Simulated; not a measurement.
**Li_Sb (−2) in a 88-atom cell of Li5SbO5 (C2/m)**

One charge state (−2) of a antisite in Li5SbO5 (C2/m), run in a cell of 88 host atoms with 1 Sb taken out and 1 Li put in.

Main program and level: unnamed code; plane-wave PAW DFT, PBEsol and r2SCAN; relaxation and single points of a defect supercell at fixed charge in a uniform background.

### 1. The starting structure

The cell holds 88 atoms: 41 Li, 7 Sb and 40 O. Cell: a = 10.478 Å, b = 10.478 Å, c = 11.601 Å, α = 107.4°, β = 107.4°, γ = 45.2°. It derives from Li5SbO5 (space group C2/m). Nearest the centre at fractional (0.500, 0.500, 0.500): Li83 at 0.00 Å, O73 at 1.98 Å, O22 at 1.98 Å, O9 at 1.98 Å, O87 at 1.98 Å, O63 at 2.01 Å, O41 at 2.01 Å, Li81 at 2.85 Å. The cell carries charge −2.

As a file:

```xyz
88
Lattice="9.6725 -4.0286 -0.0043 9.6725 4.0286 -0.0043 -3.7619 0.0000 10.9737" Properties=species:S:1:pos:R:3 pbc="T T T"
Li    1.5529    0.0000    3.6041
Li   -0.9405    0.0000    2.7434
Li    5.0423    0.0000    4.7159
Li    2.7493    0.0000    0.7667
Li    6.2387    0.0000    1.8784
Sb    0.0000    0.0000    0.0000
O    -0.1504    0.0000    4.5302
O     4.8363    0.0000   -0.0021
O     6.8633    0.0000    3.7355
O     0.9282    0.0000    1.7471
O     7.9420    0.0000    0.9524
Li   -0.3281    0.0000    9.0909
Li   -2.8214    0.0000    8.2302
Li    3.1614    0.0000   10.2027
Li    0.8683    0.0000    6.2535
Li    4.3578    0.0000    7.3653
Sb   -1.8809    0.0000    5.4868
O    -2.0313    0.0000   10.0170
O     2.9553    0.0000    5.4847
O     4.9824    0.0000    9.2223
O    -0.9527    0.0000    7.2339
O     6.0611    0.0000    6.4392
Li    6.3891    2.0143    3.6020
Li    3.8958    2.0143    2.7413
Li    9.8786    2.0143    4.7137
Li    7.5855    2.0143    0.7645
Li   11.0750    2.0143    1.8763
Sb    4.8363    2.0143   -0.0021
O     4.6858    2.0143    4.5281
O     9.6725    2.0143   -0.0043
O    11.6996    2.0143    3.7333
O     5.7645    2.0143    1.7450
O    12.7783    2.0143    0.9502
Li    4.5082    2.0143    9.0888
Li    2.0149    2.0143    8.2281
Li    7.9977    2.0143   10.2006
Li    5.7046    2.0143    6.2514
Li    9.1941    2.0143    7.3631
Sb    2.9553    2.0143    5.4847
O     2.8049    2.0143   10.0149
O     7.7916    2.0143    5.4826
O     9.8187    2.0143    9.2202
O     3.8836    2.0143    7.2318
O    10.8974    2.0143    6.4371
Li    6.3891   -2.0143    3.6020
Li    3.8958   -2.0143    2.7413
Li    9.8786   -2.0143    4.7137
Li    7.5855   -2.0143    0.7645
Li   11.0750   -2.0143    1.8763
Sb    4.8363   -2.0143   -0.0021
O     4.6858   -2.0143    4.5281
O     9.6725   -2.0143   -0.0043
O    11.6996   -2.0143    3.7333
O     5.7645   -2.0143    1.7450
O    12.7783   -2.0143    0.9502
Li    4.5082   -2.0143    9.0888
Li    2.0149   -2.0143    8.2281
Li    7.9977   -2.0143   10.2006
Li    5.7046   -2.0143    6.2514
Li    9.1941   -2.0143    7.3631
Sb    2.9553   -2.0143    5.4847
O     2.8049   -2.0143   10.0149
O     7.7916   -2.0143    5.4826
O     9.8187   -2.0143    9.2202
O     3.8836   -2.0143    7.2318
O    10.8974   -2.0143    6.4371
Li   11.2254    0.0000    3.5999
Li    8.7321    0.0000    2.7391
Li   14.7149    0.0000    4.7116
Li   12.4218    0.0000    0.7624
Li   15.9112    0.0000    1.8742
Sb    9.6725    0.0000   -0.0043
O     9.5221    0.0000    4.5259
O    14.5088    0.0000   -0.0064
O    16.5359    0.0000    3.7312
O    10.6008    0.0000    1.7428
O    17.6145    0.0000    0.9481
Li    9.3445    0.0000    9.0867
Li    6.8511    0.0000    8.2260
Li   12.8339    0.0000   10.1984
Li   10.5408    0.0000    6.2492
Li   14.0303    0.0000    7.3610
Li    7.7916    0.0000    5.4826
O     7.6412    0.0000   10.0127
O    12.6279    0.0000    5.4804
O    14.6549    0.0000    9.2180
O     8.7198    0.0000    7.2296
O    15.7336    0.0000    6.4349
```

Screening for the image-charge correction: ε∞ = (3.28, 3.42, 3.24), ε0 = principal values (10.17, 11.71, 14.19), from a response run on this crystal (DFPT, PBEsol) at that run's own cell.

The cell's shortest repeat is 8.1 Å.

The run is spin-polarised, with the moment locked to 2 μB.

### 2. Relaxation, PBEsol

Random displacements of about 0.05 Å break the site symmetry at the start, so that the relaxation can reach a distorted minimum if there is one. Forces are taken at one point at (¼, ¼, ¼). The cell holds 2 electrons more than the neutral one, with a uniform background that keeps it neutral on the whole. The moment is locked at 2 μB to get this spin state; other moments, where tried, are runs of their own.

File qm2_M2.relax/input.yaml:

```yaml
crystal:
  lattice:
    - [4.83626049, -2.01428815, -0.002135]
    - [4.83626049, 2.01428815, -0.002135]
    - [-1.88092547, 0.0, 5.48682516]
  atoms:
    - { symbol: Li, position: [0.28832333, 0.28832333, 0.65709259] }
    - { symbol: Li, position: [0.0, 0.0, 0.5] }
    - { symbol: Li, position: [0.6885477, 0.6885477, 0.86002782] }
    - { symbol: Li, position: [0.3114523, 0.3114523, 0.13997218] }
    - { symbol: Li, position: [0.71167667, 0.71167667, 0.34290741] }
    - { symbol: Sb, position: [0.0, 0.0, 0.0] }
    - { symbol: O, position: [0.14502679, 0.14502679, 0.82576217] }
    - { symbol: O, position: [0.5, 0.5, 0.0] }
    - { symbol: O, position: [0.84208943, 0.84208943, 0.68146151] }
    - { symbol: O, position: [0.15791057, 0.15791057, 0.31853849] }
    - { symbol: O, position: [0.85497321, 0.85497321, 0.17423783] }
  supercell: [2, 2, 2]
  defects: [{ substitution: { at: 82, symbol: Li } }]
total_charge: -2
basis:
  ecutwfc: 420
  xc_grid: 2
hamiltonian:
  xc: pbesol
kpoints:
  mp_grid: { grid: [1, 1, 1], shift: [0.25, 0.25, 0.25] }
magnetization:
  spin_polarized: true
  initial_magnetization: 2
  spin_locking: { lock_magnetization: hard }
scf:
  occupations: { method: fixed }
  max_iter: 80
output:
  forces: true
  charged_corrections:
    epsilon: [3.28, 3.42, 3.24]
    static_epsilon: [[14.06, 0.0, 0.71], [0.0, 11.71, 0.0], [0.71, 0.0, 10.3]]
relax:
  f_tol: 0.02
  max_steps: 80
  random_displacement: { amplitude: 0.05, seed: 4412 }
checkpoint:
  write: "../qm2_M2.relax.run"
  compress: false
  write_wavefunctions: true
  write_every: 100000
```

Launch:

```bash
> dft run input.yaml --threads 4 --pin off --max-ram 7536MiB --backend cpu --events-out ev --progress --plain --runs-dir out
```

Numbers of over 12 decimals in the logs are rounded to 6 here.

Output:

```text
[... repeated set-up lines and file paths are left out, and long positions are rounded to six places ...]
Engine: dft, aarch64-unknown-linux-gnu
Pseudopotentials: kind: paw
Pseudopotential: Li, paw, valence charge 3, recommended cutoff 420 eV (normal), Li.paw
Pseudopotential: Sb, paw, valence charge 15, recommended cutoff 420 eV (normal), Sb.paw
Pseudopotential: O, paw, valence charge 6, recommended cutoff 420 eV (normal), O.paw
Functional definition: PBEsol
  exchange = pbesol_x
  correlation = pbesol_c
Crystal: 88 atoms, lattice volume = 855.080 Å³
Basis set: ecut = 420 eV, 16739 PW (Γ), exchange–correlation on 144×144×160 points (8 copies of the dense FFT grid, shifted against one another)
Bands: 324, of which v1, the nominal top of the filled ones, is band 235 counted from 1 (234 counted from 0)
Symmetry: 1 space group operations
k-points: 1
Non-local potential: Li, projectors of the file, l = 0: 3, l = 1: 2, l = 2: 1
Non-local potential: Sb, projectors of the file, l = 0: 2, l = 1: 2, l = 2: 2, l = 3: 2
Non-local potential: O, projectors of the file, l = 0: 2, l = 1: 2, l = 2: 1
PAW form: soft (Blöchl's): semilocal exchange-correlation on the pseudo side does not see the compensation charge
PAW frozen core: Sb, regenerated for the run's functional, and the local potential with it (the file was generated under x = pbe(κ = 0.804, μ = 0.219515), c = pbe(β = 0.066725))
PAW frozen core: O, regenerated for the run's functional, and the local potential with it (the file was generated under x = pbe(κ = 0.804, μ = 0.219515), c = pbe(β = 0.066725))
PAW one-centre angular grid: Li, 110 points (default); XC on 64 Gauss nodes
PAW one-centre angular grid: Sb, 590 points (default); XC on 64 Gauss nodes
PAW one-centre angular grid: O, 110 points (default); XC on 64 Gauss nodes
Initial density: superposition of atomic densities (chi_scale 0.1, normalization cell, long waves kept (reshape's long-wave potential 0.23 eV rms))
Starting moments: Σ|m| = 2 μB on 88 of 88 sites
Initial wavefunctions: pseudopotential atomic-orbital guess
Functional: x = pbesol(κ = 0.804, μ = 0.123457), c = pbesol(β = 0.046)
SCF iter   1: F=—  HF=-75676.596949 eV  |F-HF|=—  |Δ(HF+E_count)|=         —  Δρ=4.24e-2 (↑3.43e-2 ↓4.24e-2)  dr2=6.57e1  dr2_m=1.10e0  M=2.000 μB ∫|m|=2.078 μB  β_m=0.30  ethr=3.10e-3  ⟨swp⟩=4.0  Hψ=2066  notcnv=0  defer=172
preconditioner: auto → Resta (q_TF=auto, 2.469 Å⁻¹)  ε∞=3.1  [insulator: Δε(μ)=0.121 eV  Ē_g=15.489 eV  n_scr=210 (ndim 8)  ℏωp=22.6 eV  f_vac=0.000  ε∞_Penn≈3.1]
spin=Collinear: Resta preconditioning applied to the charge; magnetization (m = ρ↑ − ρ↓) channel mixes plain (no charge-response kernel on spin).
SCF iter   2: F=—  HF=-75665.817384 eV  |F-HF|=—  |Δ(HF+E_count)|=    1.08e1  Δρ=3.11e-2 (↑2.36e-2 ↓3.11e-2)  dr2=2.58e1  dr2_m=7.48e-1  M=2.000 μB ∫|m|=2.092 μB  β_m=0.40  ethr=3.10e-3  ⟨swp⟩=2.0  Hψ=938  notcnv=0  defer=173
SCF iter   3: F=—  HF=-75661.958828 eV  |F-HF|=—  |Δ(HF+E_count)|=    3.86e0  Δρ=2.69e-2 (↑1.56e-2 ↓2.69e-2)  dr2=1.62e1  dr2_m=7.15e-1  M=2.000 μB ∫|m|=2.131 μB  β_m=0.46  ethr=3.10e-3  ⟨swp⟩=2.0  Hψ=915  notcnv=0  defer=173
SCF iter   4: F=—  HF=-75660.311935 eV  |F-HF|=—  |Δ(HF+E_count)|=    1.65e0  Δρ=2.19e-2 (↑9.05e-3 ↓2.19e-2)  dr2=9.38e0  dr2_m=5.48e-1  M=2.000 μB ∫|m|=2.186 μB  β_m=0.40  ethr=3.10e-3  ⟨swp⟩=2.0  Hψ=919  notcnv=0  defer=173
SCF iter   5: F=—  HF=-75659.352968 eV  |F-HF|=—  |Δ(HF+E_count)|=   9.59e-1  Δρ=1.98e-2 (↑3.92e-3 ↓1.98e-2)  dr2=6.69e0  dr2_m=6.63e-1  M=2.000 μB ∫|m|=2.225 μB  β_m=0.35  ethr=2.00e-3  ⟨swp⟩=2.0  Hψ=824  notcnv=0  defer=174
SCF iter   6: F=—  HF=-75659.228161 eV  |F-HF|=—  |Δ(HF+E_count)|=   1.25e-1  Δρ=1.71e-2 (↑3.40e-3 ↓1.71e-2)  dr2=3.85e0  dr2_m=5.08e-1  M=2.000 μB ∫|m|=2.237 μB  β_m=0.28  ethr=1.42e-3  ⟨swp⟩=2.0  Hψ=702  notcnv=0  defer=169
SCF iter   7: F=—  HF=-75659.130899 eV  |F-HF|=—  |Δ(HF+E_count)|=   9.73e-2  Δρ=9.12e-3 (↑2.35e-3 ↓9.12e-3)  dr2=1.21e0  dr2_m=1.48e-1  M=2.000 μB ∫|m|=2.190 μB  β_m=0.33  ethr=8.19e-4  ⟨swp⟩=2.0  Hψ=491  notcnv=0  defer=169
SCF iter   8: F=—  HF=-75659.205893 eV  |F-HF|=—  |Δ(HF+E_count)|=   7.50e-2  Δρ=1.38e-2 (↑1.79e-3 ↓1.38e-2)  dr2=2.76e0  dr2_m=3.33e-1  M=2.000 μB ∫|m|=2.222 μB  β_m=0.26  ethr=2.57e-4  ⟨swp⟩=2.0  Hψ=695  notcnv=0  defer=170  recentre
SCF iter   9: F=—  HF=-75659.114217 eV  |F-HF|=—  |Δ(HF+E_count)|=   9.17e-2  Δρ=6.11e-3 (↑1.49e-3 ↓6.11e-3)  dr2=5.17e-1  dr2_m=6.80e-2  M=2.000 μB ∫|m|=2.201 μB  β_m=0.40  ethr=2.57e-4  ⟨swp⟩=2.0  Hψ=592  notcnv=0  defer=169
SCF iter  10: F=—  HF=-75659.136966 eV  |F-HF|=—  |Δ(HF+E_count)|=   2.27e-2  Δρ=4.58e-3 (↑7.55e-4 ↓4.58e-3)  dr2=3.11e-1  dr2_m=3.70e-2  M=2.000 μB ∫|m|=2.223 μB  β_m=0.36  ethr=1.10e-4  ⟨swp⟩=2.0  Hψ=625  notcnv=0  defer=174
SCF iter  11: F=—  HF=-75659.147059 eV  |F-HF|=—  |Δ(HF+E_count)|=   1.01e-2  Δρ=4.23e-3 (↑5.55e-4 ↓4.23e-3)  dr2=2.60e-1  dr2_m=3.07e-2  M=2.000 μB ∫|m|=2.239 μB  β_m=0.28  ethr=6.61e-5  ⟨swp⟩=2.0  Hψ=621  notcnv=0  defer=171
SCF iter  12: F=—  HF=-75659.139321 eV  |F-HF|=—  |Δ(HF+E_count)|=   7.74e-3  Δρ=2.19e-3 (↑3.57e-4 ↓2.19e-3)  dr2=5.62e-2  dr2_m=9.26e-3  M=2.000 μB ∫|m|=2.236 μB  β_m=0.29  ethr=5.54e-5  ⟨swp⟩=2.0  Hψ=492  notcnv=0  defer=170
SCF iter  13: F=—  HF=-75659.138874 eV  |F-HF|=—  |Δ(HF+E_count)|=   4.47e-4  Δρ=7.87e-4 (↑2.28e-4 ↓7.87e-4)  dr2=6.95e-3  dr2_m=1.28e-3  M=2.000 μB ∫|m|=2.235 μB  β_m=0.42  ethr=1.19e-5  ⟨swp⟩=1.5  Hψ=481  notcnv=0  defer=170
SCF iter  14: F=—  HF=-75659.139656 eV  |F-HF|=—  |Δ(HF+E_count)|=   7.82e-4  Δρ=5.36e-4 (↑1.21e-4 ↓5.36e-4)  dr2=4.22e-3  dr2_m=5.12e-4  M=2.000 μB ∫|m|=2.237 μB  β_m=0.37  ethr=1.48e-6  ⟨swp⟩=1.5  Hψ=772  notcnv=0  defer=170
SCF iter  15: F=—  HF=-75659.139811 eV  |F-HF|=—  |Δ(HF+E_count)|=   1.55e-4  Δρ=4.24e-4 (↑5.66e-5 ↓4.24e-4)  dr2=2.07e-3  dr2_m=3.35e-4  M=2.000 μB ∫|m|=2.236 μB  β_m=0.36  ethr=8.97e-7  ⟨swp⟩=2.0  Hψ=614  notcnv=0  defer=174
SCF iter  16: F=—  HF=-75659.139825 eV  |F-HF|=—  |Δ(HF+E_count)|=   1.38e-5  Δρ=1.82e-4 (↑4.90e-5 ↓1.82e-4)  dr2=4.97e-4  dr2_m=5.57e-5  M=2.000 μB ∫|m|=2.236 μB  β_m=0.30  ethr=4.41e-7  ⟨swp⟩=2.0  Hψ=491  notcnv=0  defer=174
SCF iter  17: F=—  HF=-75659.139846 eV  |F-HF|=—  |Δ(HF+E_count)|=   2.16e-5  Δρ=8.51e-5 (↑2.71e-5 ↓8.51e-5)  dr2=8.03e-5  dr2_m=1.38e-5  M=2.000 μB ∫|m|=2.236 μB  β_m=0.33  ethr=1.06e-7  ⟨swp⟩=2.0  Hψ=510  notcnv=0  defer=174
SCF iter  18: F=—  HF=-75659.139854 eV  |F-HF|=—  |Δ(HF+E_count)|=   8.17e-6  Δρ=7.49e-5 (↑1.80e-5 ↓7.49e-5)  dr2=5.42e-5  dr2_m=1.13e-5  M=2.000 μB ∫|m|=2.236 μB  β_m=0.28  ethr=1.71e-8  ⟨swp⟩=2.0  Hψ=729  notcnv=0  defer=174
[...]
SCF iter   1: F=—  HF=-75662.487177 eV  |F-HF|=—  |Δ(HF+E_count)|=         —  Δρ=2.44e-3 (↑2.07e-3 ↓2.44e-3)  dr2=8.38e-2  dr2_m=3.20e-3  M=2.000 μB ∫|m|=2.193 μB  β_m=0.30  ethr=1.64e-4  ⟨swp⟩=5.0  Hψ=1374  notcnv=0  defer=174
SCF iter   2: F=—  HF=-75662.480417 eV  |F-HF|=—  |Δ(HF+E_count)|=   6.76e-3  Δρ=1.67e-3 (↑1.47e-3 ↓1.67e-3)  dr2=3.97e-2  dr2_m=1.31e-3  M=2.000 μB ∫|m|=2.192 μB  β_m=0.47  ethr=1.78e-5  ⟨swp⟩=2.0  Hψ=668  notcnv=0  defer=174
SCF iter   3: F=—  HF=-75662.479503 eV  |F-HF|=—  |Δ(HF+E_count)|=   9.15e-4  Δρ=1.29e-3 (↑8.18e-4 ↓1.29e-3)  dr2=2.65e-2  dr2_m=1.52e-3  M=2.000 μB ∫|m|=2.191 μB  β_m=0.54  ethr=8.45e-6  ⟨swp⟩=2.0  Hψ=736  notcnv=0  defer=174
SCF iter   4: F=—  HF=-75662.477792 eV  |F-HF|=—  |Δ(HF+E_count)|=   1.71e-3  Δρ=4.39e-4 (↑2.24e-4 ↓4.39e-4)  dr2=3.24e-3  dr2_m=2.39e-4  M=2.000 μB ∫|m|=2.190 μB  β_m=0.49  ethr=5.63e-6  ⟨swp⟩=2.0  Hψ=795  notcnv=0  defer=174
SCF iter   5: F=—  HF=-75662.477478 eV  |F-HF|=—  |Δ(HF+E_count)|=   3.14e-4  Δρ=1.30e-4 (↑9.23e-5 ↓1.30e-4)  dr2=2.13e-4  dr2_m=1.95e-5  M=2.000 μB ∫|m|=2.190 μB  β_m=0.66  ethr=6.90e-7  ⟨swp⟩=2.0  Hψ=792  notcnv=0  defer=167
SCF iter   6: F=—  HF=-75662.477587 eV  |F-HF|=—  |Δ(HF+E_count)|=   1.09e-4  Δρ=1.36e-4 (↑4.76e-5 ↓1.36e-4)  dr2=2.87e-4  dr2_m=2.45e-5  M=2.000 μB ∫|m|=2.190 μB  β_m=0.66  ethr=4.53e-8  ⟨swp⟩=2.0  Hψ=780  notcnv=0  defer=166
SCF iter   7: F=—  HF=-75662.477577 eV  |F-HF|=—  |Δ(HF+E_count)|=   9.71e-6  Δρ=9.36e-5 (↑2.74e-5 ↓9.36e-5)  dr2=1.34e-4  dr2_m=1.20e-5  M=2.000 μB ∫|m|=2.190 μB  β_m=0.51  ethr=4.53e-8  ⟨swp⟩=2.0  Hψ=736  notcnv=0  defer=166
SCF iter   8: F=—  HF=-75662.477595 eV  |F-HF|=—  |Δ(HF+E_count)|=   1.83e-5  Δρ=1.90e-5 (↑8.64e-6 ↓1.90e-5)  dr2=6.34e-6  dr2_m=4.45e-7  M=2.000 μB ∫|m|=2.190 μB  β_m=0.64  ethr=2.86e-8  ⟨swp⟩=2.0  Hψ=613  notcnv=0  defer=165
SCF iter   9: F=—  HF=-75662.476956 eV  |F-HF|=—  |Δ(HF+E_count)|=   6.40e-4  Δρ=6.31e-6 (↑3.86e-6 ↓6.31e-6)  dr2=8.32e-7  dr2_m=4.15e-8  M=2.000 μB ∫|m|=2.190 μB  β_m=0.66  ethr=1.35e-9  ⟨swp⟩=2.0  Hψ=788  notcnv=0  defer=165
SCF iter  10: F=—  HF=-75662.476956 eV  |F-HF|=—  |Δ(HF+E_count)|=   4.46e-7  Δρ=3.28e-6 (↑2.67e-6 ↓3.28e-6)  dr2=2.66e-7  dr2_m=5.90e-9  M=2.000 μB ∫|m|=2.190 μB  β_m=0.60  ethr=1.77e-10  ⟨swp⟩=2.0  Hψ=793  notcnv=0  defer=165
SCF iter  11: F=-75662.476956 eV  HF=-75662.476956 eV  |F-HF|=1.80e-8  |Δ(HF+E_count)|=   1.04e-7  Δρ=7.94e-7 (↑6.55e-7 ↓7.94e-7)  dr2=1.76e-8  dr2_m=3.25e-10  M=2.000 μB ∫|m|=2.190 μB  ethr=2.13e-11  ⟨swp⟩=3.0  Hψ=1444  notcnv=0
SCF 14 converged in 11 iterations: F = -75662.476956 eV  dr2 = 1.76e-8
relax step  14: F+E_penalty+E_count = -75662.47695637 eV  Δ(F+E_penalty+E_count) = -8.326e-3 eV  max|allowed force component| = 9.840e-3 eV/Å  Δτ_max = 0.0560 Å  (11 SCF iters, accepted)
NSCF: frozen V_eff on 1 k-points
the band table was solved once a step of the walk had ended and its energy, with any forces and stress, was formed, with the checks that follow a solve (2975 applications of the Hamiltonian). They found nothing against the state; [...]
SCF converged after 11 iterations
Stability checked in part: among states of this total moment the steps that led to this state did not find it unstable. No probe was made; neither looks for a lower state of another moment (fixed_total_moment; see scf.lower_state_search)
Magnetization: 2.0000 μB (236.0000 up, 234.0000 down)
Absolute magnetization: 2.1906 μB (∫|ρ↑−ρ↓|, with the PAW one-centre terms)
Spin contamination: 0.0075 ħ² per cell (⟨S²⟩ above its minimum at these occupations)
Per-site moments (μB) at R_I (Å): [(-1.403392927076623e-6, 0.768141), (4.963770612794761e-6, 0.792890), (0.00121253, 0.790293), [... 85 left out ...]
Free energy (F): -75662.476956 eV
Harris-Foulkes:  -75662.476956 eV  (|F-HF|=1.80e-8)
Internal energy: -75662.476956 eV  (E = F + TS)
E sigma→0 (E₀):  -75662.476956 eV
Fermi energy:    5.057600 (↑ 4.978765, ↓ 5.057600) eV
--- Per-component energies (eV) ---
  E_band       = -5079.174221
  E_kinetic    = 9454.948837
  E_local      = -34556.703675  (includes V_loc(G=0)·N_el)
  E_nonlocal   = 3199.766723
  E_hartree    = 13680.575381
  E_xc         = -4366.706165
  E_vxc        = -5056.012910  (∫ρ·V_xc dr)
  E_paw        = -38466.990249  (= ΣΔE_a)
  E_vpaw       = -5482.419884  (= ΣTr[D̂ρ^β])
  E_aug_tail   = 0.098359  (compensation charges beyond the density's cutoff)
  E_ewald      = -24611.200682
  E_core_change = 3.734515  (= ΣΔE_core)
  E_smearing   = -0.000000  (= −TS)
  E_closure    = 0.000000  (closes the sum)
  E_deformation_potential = -32.300365  (in the stress; not in F)
  Σ components = -75662.476956   (vs F -75662.476956, Δ=0.00e0)
--- Forces (eV/Å), atoms counted from 1 ---
  atom   1  Li    -0.00016683     0.00012664     0.00180730
  atom   2  Li     0.00280944     0.00025645    -0.00493626
  atom   3  Li    -0.00090441    -0.00096528    -0.00230096
  [... 5 atoms left out ...]
  atom   9  O     -0.00047996     0.00341309    -0.00153927
  [... 12 atoms left out ...]
  atom  22  O     -0.00206452     0.00030370     0.00265313
  [... 18 atoms left out ...]
  atom  41  O      0.00013839     0.00352514    -0.00104242
  [... 21 atoms left out ...]
  atom  63  O     -0.00033779    -0.00252138    -0.00088774
  [... 4 atoms left out ...]
  atom  68  Li     0.00078421     0.00174541     0.00189359
  [... 4 atoms left out ...]
  atom  73  O      0.00201481    -0.00228447    -0.00314310
  [... 7 atoms left out ...]
  atom  81  Li     0.00010707     0.00023733     0.00552721
  [... 1 atom left out ...]
  atom  83  Li    -0.00080760     0.00003265    -0.00153095
  [... 3 atoms left out ...]
  atom  87  O      0.00173755     0.00113428    -0.00118085
  [... 1 atom left out ...]
  max |Σ_I F_I| component: 6.31e-6 eV/Å
--- Charged-cell corrections in eV (Makov–Payne, q = -2.000 e, ε = [[14.060, 0.000, 0.710], [0.000, 11.710, 0.000], [0.710, 0.000, 10.300]]) ---
  F (periodic)     = -75662.476956  (uncorrected; the corrections below are reported, never added to it)
  E_corr1          = +0.696501  (monopole, q²α_M/2ε̄L, of the cell on which ε is isotropic)
  F Makov-Payne    = -75661.780455  (F + E_corr1; no measured alignment; for a localised charge, not one spread in a band: unchecked)
  no potential alignment in this run, which stands beside a crystal: run the host's input off dft write-host-input, and read the two finished runs by dft place-levels (neither reads a slab, a wire or a sheet, whose cell leaves a vacuum)
--- Band table (eV) ---
  k-point 0 ↑: bands = ["-38.0366", "-38.0346", "-37.9847", "-37.9846", [... 316 left out ...] "17.0418", "17.0698", "17.1460", "17.1585"]
  k-point 0 ↓: bands = ["-38.0367", "-38.0346", "-37.9846", "-37.9845", [... 316 left out ...] "17.0653", "17.0832", "17.1587", "17.1752"]
--- Relaxed structure (14 steps of the walk, 12 accepted, 0 SCFs on fresh bases) ---
  F+E_penalty+E_count = -75662.47695637 eV   max|allowed force component| = 9.840e-3 eV/Å
  atoms:
    - { symbol: Li, position: [0.141090, 0.140800, 0.327997] }
    - { symbol: Li, position: [-0.005864, 0.000946, 0.253129] }
    - { symbol: Li, position: [0.364457, 0.363244, 0.435878] }
    [... 5 atoms left out ...]
    - { symbol: O, position: [0.427006, 0.425331, 0.331923] }
    [... 12 atoms left out ...]
    - { symbol: O, position: [0.430690, 0.429092, 0.599800] }
    [... 18 atoms left out ...]
    - { symbol: O, position: [0.241982, 0.758338, 0.499988] }
    [... 21 atoms left out ...]
    - { symbol: O, position: [0.759481, 0.240530, 0.500103] }
    [... 4 atoms left out ...]
    - { symbol: Li, position: [0.503588, 0.494264, 0.251487] }
    [... 4 atoms left out ...]
    - { symbol: O, position: [0.570669, 0.569908, 0.400308] }
    [... 7 atoms left out ...]
    - { symbol: Li, position: [0.636905, 0.635752, 0.564181] }
    [... 1 atom left out ...]
    - { symbol: Li, position: [0.500740, 0.499456, 0.500086] }
    [... 3 atoms left out ...]
    - { symbol: O, position: [0.574480, 0.573464, 0.668199] }
    [... 1 atom left out ...]
```

Elapsed: 7.7 min, on 4 threads of Arm Neoverse V2, shared host; peak memory 3.2 GiB; 30 min of CPU time.

[end of part 1 of 2]

[Logs are printed without paths, hosts, clocks, repeated set-up lines and the standing remarks that a program may print on its own settings, such as how far it seeks lower states.]

[Hosts, paths, dates, database ids (printed as entryN), source tags and the programs' standing remarks are cut or masked in the printed files.]

[A defect's name tells the site on which it was built; relaxed atoms can leave that site.]

[For some hosts the program warned that the k-mesh of the response run may be too coarse for force constants and the static dielectric constant; such warnings are not shown here.]
